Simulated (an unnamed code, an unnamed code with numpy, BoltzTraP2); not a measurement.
# CdSe (Cadmoselite): gap and masses at several levels of theory, part 2 of 2

Which level of theory is worth its cost for the band edges of CdSe (Cadmoselite)?

unnamed code; DFT PBEsol, scalar-relativistic, plane waves, PAW (the session's first sound run).

So far, gap on the ground-state mesh (eV): step 2 (the cell as tabulated, PBEsol) 0.541; step 6 (ground state, PBE) 0.668; step 7 (curvature at the band edges, PBE) 0.668; step 8 (ground state, r2SCAN) 1.17; step 9 (effective masses, r2SCAN) 1.17.

The database entry behind the starting cell differs from later determinations by our own check (inner coordinate of an old entry), so it need not match the best structure at ambient conditions.

## Step 10: Self-consistent run, PBEsol with spin–orbit coupling

This step: DFT PBEsol, spin-orbit coupling, plane waves, PAW (unnamed code).

Contents of input.yaml:

```yaml
crystal:
  lattice:
    - [4.2999998636, 0.0, 0.0]
    - [-2.1499999318, 3.7239091181, 0.0]
    - [0.0, 0.0, 7.02]
  atoms:
    - { symbol: Cd, position: [0.3333333333, 0.6666666667, 0.0046827954] }
    - { symbol: Cd, position: [0.6666666667, 0.3333333333, 0.5046827954] }
    - { symbol: Se, position: [0.3333333333, 0.6666666667, 0.3803172046] }
    - { symbol: Se, position: [0.6666666667, 0.3333333333, 0.8803172046] }
kpoints:
  mp_grid: { grid: [9, 9, 6] }
hamiltonian:
  xc: pbesol
  pseudopotentials: { kind: paw_fr }
scf:
  occupations: { method: gaussian, width: 0.01 }
output:
  forces: true
  stress: true
  eigenvalues: true
  populations: true
magnetization:
  noncollinear: true
  spin_orbit: true
```

Launch:

```console
> dft run input.yaml --threads 4 --pin off --max-ram 9216MiB --backend cpu --events-out ev --progress --plain --runs-dir out
```

Numbers of over 12 decimals in the logs are rounded to 6 here.

Output:

```text
[...]
non-collinear run that drives no moment, with spin-orbit: no starting moment large enough to seed its density (crystal.atoms[].spin), no starting occupations that ask for one, no magnetisation constraint and no magnetic field, so the semilocal B_xc is pinned to zero
Crystal: 4 atoms, lattice volume = 112.410 Å³
[...]
k-point 2: bands = [... 68 lower, 7.0335, 7.0335, 7.2739, 7.2739, 9.3184, 9.3184, 9.6122, 9.6122, ... 12 higher]
  k-point 47: bands = [... 68 lower, 6.1881, 6.1881, 6.2465, 6.2465, 10.9943, 10.9943, 11.0649, 11.0649, ... 12 higher]
--- Löwdin populations: 4 sites ---
  site symbol       q [e]
     0     Cd     18.7762
     1     Cd     18.7762
     2     Se     17.0237
     3     Se     17.0237
  spilling = 0.005557 (of n_electrons = 72.000000)
[key lines of the parts left out:]
SCF converged after 9 iterations
Magnetization: |M| = 0.0000 μB,  M = (+0.0000, +0.0000, +0.0000) μB
Free energy (F): -27224.416594 eV
Fermi energy:    7.693138 eV
P = ⅓ Tr σ = 0.0173 GPa (0.173 kbar)
```

The job ended after 37 s (4 threads of Arm Neoverse V2, shared host; peak memory 1.4 GiB).

This step gave:

| Item | Value |
| --- | --- |
| free energy | -27224.4166 eV |
| pressure | 0.01727 GPa |
| energy per atom | -6806.1041 eV |
| gap on the ground-state mesh | 0.4223 eV |
| direct gap on the ground-state mesh | 0.4223 eV |

Between step 4 and this run (PBEsol spin-orbit) the value for the gap on the ground-state mesh moves from 0.388 eV to 0.422 eV.

## Step 11: Effective masses, PBEsol with spin–orbit coupling

input.yaml, the sections that differ from step 10:

```yaml
scf:
  occupations: { method: gaussian, width: 0.01 }
  n_extra_bands: 20
output:
  eigenvalues: true
  eigenstates:
    kpoints:
      - [0.0, 0.0, 0.0]
      - [0.00547493, -0.002737465, 0.0]
      - [0.0, 0.004741428, 0.0]
      - [0.0, 0.0, 0.008938142]
      - [0.00387136, 0.001417016, 0.0]
      - [0.00387136, -0.005288376, 0.0]
      - [0.00387136, -0.00193568, 0.006320221]
      - [0.00387136, -0.00193568, -0.006320221]
      [... 98 more points cut here ...]
checkpoint:
  read: start.run
  write: ck
  compress: false
  write_wavefunctions: false
  write_every: 100000
# crystal, kpoints, hamiltonian, magnetization: as in step 10
```

Output:

```text
[...]
Crystal: 4 atoms, lattice volume = 112.410 Å³
Basis set: ecut = 420 eV, 2189 PW (Γ)
Bands: 92, of which v1, the nominal top of the filled ones, is band 72 counted from 1 (71 counted from 0)
Symmetry: 12 space group operations + 12 with time reversal
[...]
k-points: 48 of 486 (time reversal used)
[...]
k-point 0: bands = [... 68 lower, 7.4495, 7.4495, 7.4820, 7.4820, 7.9043, 7.9043, 9.4659, 9.4659, ... 16 higher]
  k-point 1: bands = [... 68 lower, 7.2005, 7.2005, 7.4252, 7.4252, 8.5988, 8.5988, 9.5100, 9.5100, ... 16 higher]
  k-point 2: bands = [... 68 lower, 7.0335, 7.0335, 7.2739, 7.2739, 9.3183, 9.3183, 9.6122, 9.6122, ... 16 higher]
  k-point 47: bands = [... 68 lower, 6.1881, 6.1881, 6.2465, 6.2465, 10.9943, 10.9943, 11.0648, 11.0648, ... 16 higher]
[key lines of the parts left out:]
SCF converged after 3 iterations
Magnetization: |M| = 0.0000 μB,  M = (+0.0000, +0.0000, +0.0000) μB
Free energy (F): -27224.416604 eV
Fermi energy:    7.693121 eV
```

Wall time 1.7 min (4 threads); peak memory 1.5 GiB; 6.8 min of CPU time.

Numbers from this step:

```yaml
energy_per_atom: -6806.1042 eV
gap: 0.4223 eV
valence_splittings: 0.0325, 0.3856 eV below the top, at the valence-band maximum
least_direct_gap_at_the_extrema: 0.4223 eV
```

Principal masses from central differences at 0.008 and 0.03 1/Å; none where several bands meet, where no mass tensor could be fitted or where the gap at the point is too small for a parabola; none for the valence maximum, since another band lies close below it and the curvature changes within a few kT or between the two step lengths. Band extrema:

```csv
band,point,k1,k2,k3,valleys in the zone,degeneracy,E - E_VBM (eV),direct gap there (eV),m1 (m_e),m2 (m_e),m3 (m_e),DOS mass of one valley (m_e),conductivity mass (m_e),non-parabolicity (1/eV)
conduction,Γ,0,0,0,1,2,0.4223,0.4223,0.0496,0.0512,0.0512,0.0507,0.0506,1.9
valence,Γ,0,0,0,1,2,0,0.4223,-,-,-,-,-,-
```

The gap goes from 0.54 eV at the first level to 0.42 eV, with spin–orbit coupling as the only change.

## Step 12: Self-consistent run, r2SCAN with spin–orbit coupling

The same cell under r2SCAN with spin–orbit coupling, with the cutoff that its files recommend.

This step: DFT r2SCAN, spin-orbit coupling, plane waves, PAW (unnamed code).

input.yaml, the sections that differ from step 11:

```yaml
hamiltonian:
  xc: r2scan
  pseudopotentials: { kind: paw_fr }
scf:
  occupations: { method: gaussian, width: 0.01 }
output:
  forces: true
  stress: true
  eigenvalues: true
  populations: true
  write_density: true
  write_potential: true
  elf: true
  volumetric_format: npy
# crystal, kpoints, magnetization: as in step 11
# checkpoint: removed
```

Output:

```text
[...]
Crystal: 4 atoms, lattice volume = 112.410 Å³
Basis set: ecut = 500 eV, 2863 PW (Γ), exchange–correlation on 128×128×216 points (64 copies of the dense FFT grid, shifted against one another)
Bands: 88, of which v1, the nominal top of the filled ones, is band 72 counted from 1 (71 counted from 0)
[...]
k-point 2: bands = [... 68 lower, 6.8782, 6.8782, 7.1067, 7.1067, 9.6827, 9.6827, 10.0319, 10.0319, ... 12 higher]
  k-point 47: bands = [... 68 lower, 6.0225, 6.0225, 6.0792, 6.0792, 11.4087, 11.4087, 11.4732, 11.4732, ... 12 higher]
--- Löwdin populations: 4 sites ---
  site symbol       q [e]
     0     Cd     18.7247
     1     Cd     18.7247
     2     Se     17.0966
     3     Se     17.0966
  spilling = 0.004962 (of n_electrons = 72.000000)
[key lines of the parts left out:]
SCF converged after 8 iterations
Magnetization: |M| = 0.0000 μB,  M = (+0.0000, +0.0000, +0.0000) μB
Free energy (F): -27472.939273 eV
Fermi energy:    7.838482 eV
P = ⅓ Tr σ = 1.4217 GPa (14.217 kbar)
```

The job ended after 78 s (4 threads; peak memory 1.9 GiB; 5.1 min of CPU time).

Numbers from this step:

* free energy: -27472.9393 eV
* pressure: 1.422 GPa
* energy per atom: -6868.2348 eV
* gap on the ground-state mesh: 1.052 eV
* direct gap on the ground-state mesh: 1.052 eV

For the gap on the ground-state mesh, step 8 gave 1.17 eV; this run, with r2SCAN spin-orbit, gives 1.05 eV.

## Step 13: Curvature at the band edges, r2SCAN with spin–orbit coupling

The geometry of step 11 again, with the functional and the cutoff changed.

input.yaml, the sections that differ from step 12:

```yaml
scf:
  occupations: { method: gaussian, width: 0.01 }
  n_extra_bands: 20
output:
  eigenvalues: true
  eigenstates:
    kpoints:
      - [0.0, 0.0, 0.0]
      - [0.00547493, -0.002737465, 0.0]
      - [0.0, 0.004741428, 0.0]
      - [0.0, 0.0, 0.008938142]
      - [0.00387136, 0.001417016, 0.0]
      - [0.00387136, -0.005288376, 0.0]
      - [0.00387136, -0.00193568, 0.006320221]
      - [0.00387136, -0.00193568, -0.006320221]
      [... 98 more points cut here ...]
checkpoint:
  read: start.run
  write: ck
  compress: false
  write_wavefunctions: false
  write_every: 100000
# crystal, kpoints, hamiltonian, magnetization: as in step 12
```

Output:

```text
[...]
Crystal: 4 atoms, lattice volume = 112.410 Å³
Basis set: ecut = 500 eV, 2863 PW (Γ), exchange–correlation on 128×128×216 points (64 copies of the dense FFT grid, shifted against one another)
Bands: 92, of which v1, the nominal top of the filled ones, is band 72 counted from 1 (71 counted from 0)
Symmetry: 12 space group operations + 12 with time reversal
[...]
k-point 0: bands = [... 68 lower, 7.2817, 7.2817, 7.3124, 7.3124, 8.3645, 8.3645, 9.8842, 9.8842, ... 16 higher]
  k-point 1: bands = [... 68 lower, 7.0533, 7.0533, 7.2564, 7.2564, 8.9386, 8.9386, 9.9295, 9.9295, ... 16 higher]
  k-point 2: bands = [... 68 lower, 6.8782, 6.8782, 7.1067, 7.1067, 9.6827, 9.6827, 10.0319, 10.0319, ... 16 higher]
  k-point 47: bands = [... 68 lower, 6.0225, 6.0225, 6.0791, 6.0791, 11.4087, 11.4087, 11.4732, 11.4732, ... 16 higher]
[key lines of the parts left out:]
SCF converged after 3 iterations
Magnetization: |M| = 0.0000 μB,  M = (+0.0000, +0.0000, +0.0000) μB
Free energy (F): -27472.939273 eV
Fermi energy:    7.838475 eV
```

It took 2.5 min on 4 threads; peak memory 2 GiB.

This step gave:

| Item | Value |
| --- | --- |
| gap | 1.052 eV |
| valence splittings | 0.0307, 0.372 eV below the top, at the valence-band maximum |
| least direct gap at the extrema | 1.052 eV |

Principal masses from central differences at 0.008 and 0.03 1/Å; none where several bands meet, where no mass tensor could be fitted or where the gap at the point is too small for a parabola; none for the valence maximum, since another band lies close below it and the curvature changes within a few kT or between the two step lengths. Band extrema:

| band | point | k1 | k2 | k3 | valleys in the zone | degeneracy | E - E_VBM (eV) | direct gap there (eV) | m1 (m_e) | m2 (m_e) | m3 (m_e) | DOS mass of one valley (m_e) | conductivity mass (m_e) | non-parabolicity (1/eV) |
| --- | --- | --- | --- | --- | --- | --- | --- | --- | --- | --- | --- | --- | --- | --- |
| conduction | Γ | 0 | 0 | 0 | 1 | 2 | 1.052 | 1.052 | 0.0939 | 0.101 | 0.101 | 0.0988 | 0.0987 | 0.84 |
| valence | Γ | 0 | 0 | 0 | 1 | 2 | 0 | 1.052 | - | - | - | - | - | - |

The gap goes from 0.54 eV at the first level to 1.05 eV.

## Step 14: The levels side by side

This step: a comparison of the levels above (unnamed code with numpy post-processing).

Conductivity masses. Electrons: from the curvature at the edge. Holes: thermal values at 300 K, over all valleys and branches. CPU times add up the ground-state, band and mass runs of each level on shared hosts; where the first level's ground state is a relaxation, they do not compare like with like.

```
                           level  gap (eV)  VBM  CBM  electron conductivity mass (mₑ)  hole conductivity mass (mₑ)  CPU (s)
                     PBEsol, PAW     0.540    Γ    Γ                           0.0546                          1.1      235
                        LDA, PAW     0.388    Γ    Γ                           0.0409                         1.09      171
                        PBE, PAW     0.668    Γ    Γ                           0.0659                         1.12      171
                     r2SCAN, PAW     1.167    Γ    Γ                              0.1                         1.13      253
PBEsol, spin-orbit coupling, PAW     0.422    Γ    Γ                           0.0506                        0.952     1001
r2SCAN, spin-orbit coupling, PAW     1.052    Γ    Γ                           0.0987                        0.964     1606
```

## Step 15: What came out

```json
{
 "PBEsol, PAW": "gap 0.54 eV, Γ to Γ, electron conductivity mass 0.0546 mₑ",
 "LDA, PAW": "gap 0.39 eV, Γ to Γ, electron conductivity mass 0.0409 mₑ",
 "PBE, PAW": "gap 0.67 eV, Γ to Γ, electron conductivity mass 0.0659 mₑ",
 "r2SCAN, PAW": "gap 1.17 eV, Γ to Γ, electron conductivity mass 0.1 mₑ",
 "PBEsol, spin-orbit coupling, PAW": "gap 0.42 eV, Γ to Γ, electron conductivity mass 0.0506 mₑ",
 "r2SCAN, spin-orbit coupling, PAW": "gap 1.05 eV, Γ to Γ, electron conductivity mass 0.0987 mₑ"
}
```

The electron mass follows the gap, from 0.041 to 0.1 mₑ, so it needs a level that gets the gap right. At the common cell the levels leave pressures from -1.9 to 2.9 GPa; each relaxed on its own would give another gap. Spin–orbit coupling changes the gap by -0.12 eV. The widest gap comes from a level without spin–orbit coupling, which acts on the edges that have heavy-atom p or d character. Every level here is semilocal, and such functionals tend to give gaps that are too small, so their spread is no measure of the error. All levels share one cell, so the differences come from the level of theory, with the cutoffs and files that go with it.

[Launcher and loader lines and one remark on files are left out of these logs.]

[Logs are printed without paths, hosts, clocks, repeated set-up lines and the standing remarks that a program may print on its own settings, such as how far it seeks lower states.]

[Hosts, paths, dates, database ids (printed as entryN), source tags and the programs' standing remarks are cut or masked in the printed files.]
